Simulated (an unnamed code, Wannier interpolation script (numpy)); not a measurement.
# Tl: cost and accuracy of the Hall conductivities, part 2 of 2

Aim: repeat the whole chain for Tl with tighter settings, and see what each step buys.

unnamed code; PBEsol, plane waves, spinors with spin–orbit coupling; Wannier interpolation.

So far. Step 8 (Self-consistent run, the unnamed code): The run, held to time reversal, converged; its Fermi energy lies at 9.33 eV on this program's zero. Step 8 (Self-consistent run, the unnamed code): Against the run before, the free energy moves by -28 meV an atom.

### Step 9. Wannier functions

Level of this step: PBEsol plane-wave DFT on spinors with spin-orbit coupling, PAW potentials; Wannier functions (unnamed code).

The Wannier step is made anew for this run.

Trial orbitals: Tl 6s, Tl 6p and Tl 5d (18 spinor functions). The windows are counted from the Fermi energy of the run before: outer to 16.6 eV above it, frozen to 1.0 eV.

File input.yaml:

```yaml
crystal:
  lattice:
    - [-1.9559951735, 1.9559951735, 1.9559951735]
    - [1.9559951735, -1.9559951735, 1.9559951735]
    - [1.9559951735, 1.9559951735, -1.9559951735]
  atoms:
    - { symbol: Tl, position: [0.0, 0.0, 0.0] }
kpoints:
  mp_grid: { grid: [10, 10, 10] }
scf:
  occupations: { method: fermi_dirac, width: 0.05 }
  n_extra_bands: 7
  max_iter: 120
hamiltonian:
  xc: pbesol
magnetization:
  noncollinear: true
  spin_orbit: true
checkpoint:
  read: ck
output:
  wannier:
    kmesh: [6, 6, 6]
    projections:
      - { species: Tl, l: s, shell: 6 }
      - { species: Tl, l: p, shell: 6 }
      - { species: Tl, l: d, shell: 5 }
    seedname: w
    disentanglement: { window: [-4.1, 25.9], frozen_window: [-4.1, 10.3] }
```

Started as:

```
$ dft run input.yaml --threads 2 --pin off --max-ram 5120MiB --backend cpu --events-out ev --progress --plain --runs-dir out
```

Numbers of over 12 decimals in the logs are rounded to 6 here.

The log of the run:

```text
[...]
Crystal: 1 atoms, lattice volume = 29.934 Å³
Basis set: ecut = 420 eV, 603 PW (Γ)
Bands: 20, of which v1, the nominal top of the filled ones, is band 13 counted from 1 (12 counted from 0)
Symmetry: 48 space group operations + 48 with time reversal
[...]
k-points: 47 of 1000
Projection manifold: j_resolved (fully-relativistic pseudo-atomic orbitals)
[...]
k-point 0: bands = [... 9 lower, -0.8068, -0.1456, -0.1456, 17.5106, 17.5106, 20.9002, 20.9002, 20.9002, ... 3 higher]
  k-point 1: bands = [... 9 lower, -0.7899, 0.0734, 0.0734, 16.6461, 16.6461, 19.1619, 19.1619, 20.1737, ... 3 higher]
  k-point 2: bands = [... 9 lower, -0.7391, 0.7494, 0.7494, 14.1466, 14.1466, 17.2955, 17.2955, 18.8381, ... 3 higher]
  k-point 46: bands = [... 9 lower, -0.4307, 7.8022, 7.8022, 9.7826, 9.7826, 11.4871, 11.4871, 11.4871, ... 3 higher]
[key lines of the parts left out:]
SCF converged after 3 iterations
Magnetization: |M| = 0.0000 μB,  M = (+0.0000, +0.0000, +0.0000) μB
Free energy (F): -11330.664961 eV
Fermi energy:    9.329724 eV
```

It took 9 s on 2 threads of Arm Neoverse V1, shared host; peak memory 0.47 GiB.

The run wrote the overlaps, projections and energies for the next step.

### Step 10. Interpolation on dense meshes

The script again builds its own model from the overlaps and sums it.

File berry.in:

```
seed = w
model = projections
fermi_energy = 9.32973
temperature = 300
threads = 2
electrons = 13
meshes = 36 36 36  78 78 78  114 114 114
reduce_mesh = true
outer_window = -4.1 25.69
frozen_window = -4.1 11.39
subspace_iterations = 15
spread_steps = 150
start = atomic
broadening = 0.1
bands_file = bands.tsv
path = 0 0 0  0.5 -0.5 0.5  -0 0 0.5  0 0 0  0.25 0.25 0.25  0.5 -0.5 0.5
check_window = 1.5
```

Started as:

```
$ python berry.py berry.in
```

The log of the run:

```text
Wannier interpolation of Berry-phase quantities

 bands 36, functions 18, k-points 216 (6 6 6), neighbours 12
 states in the outer window: 22 to 34; frozen: 12 to 16
 subspace: Omega_I = 17.8286 A^2 after 15 iterations; least singular value of the projections 3.46e-01; spread descent 13 steps; share on the trial orbitals 0.9965
 total spread 26.6031 A^2
   n      centre (A)                     spread (A^2)
   1    0.0000    0.0000    0.0000     1.7400
   2    0.0000    0.0000    0.0000     1.7400
   3    0.0000    0.0000    0.0000     2.8041
   4    0.0000    0.0000    0.0000     2.8041
   5    0.0000    0.0000    0.0000     2.8042
   6    0.0000    0.0000    0.0000     2.8042
[...]
sums are averaged over 96 operations of the point group (48 with time reversal)
 Fermi level of the model for 13 electrons at 300 K: 9.3768 eV (+47 meV from the typed one)

 bands on the path within 1.5 eV of the Fermi level: miss against the run's own, r.m.s. 51.7 meV, largest 143 meV (212 levels)
 model ready after 7 s

 anomalous Hall conductivity at the Fermi level (S/cm)
   mesh            T = 0: yz          zx          xy    |  T: yz          zx          xy       seconds   points summed
   36   36   36          0.0         0.0         0.0  |         0.0         0.0         0.0      14.2     46656
   78   78   78          0.0         0.0         0.0  |         0.0         0.0         0.0       5.6     18144
  114  114  114          0.0         0.0         0.0  |         0.0         0.0         0.0      14.8     47520
 mesh 36 36 36: spin Hall z:xy x:yz y:zx    -459.9    -459.9    -459.9; orbital     940.4     940.4     940.4; Nernst   0.000   0.000   0.000
 mesh 78 78 78: spin Hall z:xy x:yz y:zx    -459.9    -459.9    -459.9; orbital     940.1     940.1     940.1; Nernst   0.000   0.000   0.000
 mesh 114 114 114: spin Hall z:xy x:yz y:zx    -459.9    -459.9    -459.9; orbital     940.2     940.2     940.2; Nernst   0.000   0.000   0.000
 largest part removed by the averaging on the shifted mesh 36 36 36 (noise of model and mesh): ahc 0, shc 0, ohc 3

 at the Fermi level, T = 300 K: states below 13.000, density of states 0.438 /eV a cell
[...]
plasma energies xx yy zz (eV):    7.860    7.860    7.860
[...]
spin Hall conductivity ((hbar/e) S/cm); rows current, columns field
   x         0.0        0.0        0.0
             0.0        0.0     -459.9
             0.0      459.9        0.0
   y         0.0        0.0      459.9
             0.0        0.0        0.0
          -459.9        0.0        0.0
   z         0.0     -459.9        0.0
           459.9        0.0        0.0
             0.0        0.0        0.0
 orbital (atom-centred) Hall conductivity ((hbar/e) S/cm); rows current, columns field
   x         0.0        0.0        0.0
             0.0        0.0      940.2
             0.0     -940.2        0.0
   y         0.0        0.0     -940.2
             0.0        0.0        0.0
           940.2        0.0        0.0
   z         0.0      940.2        0.0
          -940.2        0.0        0.0
             0.0        0.0        0.0
[...]
done after 42 s
```

Wall time 42 s (2 threads); peak memory 0.31 GiB; 79 s of CPU time.

The model misses the run's bands near the Fermi energy by more than 50 meV r.m.s. or 400 meV, so its sums are not taken as properties.

This step gave:

* least singular value of the projections: 0.3463
* miss along the path near the Fermi energy, r.m.s.: 0.05166 eV
* miss along the path near the Fermi energy, largest: 0.1434 eV

### Step 11. Outcome

```json
{
  "comparison": "none obtained"
}
```

Fewer than two runs gave values that stand (420 eV, SCF 6×6×6, Wannier 4×4×4: the model missed its limits, 420 eV, SCF 8×8×8, Wannier 5×5×5: the model missed its limits and 420 eV, SCF 10×10×10, Wannier 6×6×6: the model missed its limits), so the series gives no comparison.

[Logs and program files are shortened in this print: banners, set-up blocks, solver, clock and traceback lines can be left out without a mark of their own.]

[Logs are printed without paths, hosts, clocks, repeated set-up lines and the standing remarks that a program may print on its own settings, such as how far it seeks lower states.]

[Hosts, paths, dates, database ids (printed as entryN), source tags and the programs' standing remarks are cut or masked in the printed files.]

[Where a cell is said to come from a database of computed structures, the database is the Materials Project.]

[Lattice constants of own cells that a recipe calls measured were typed without a cited source.]
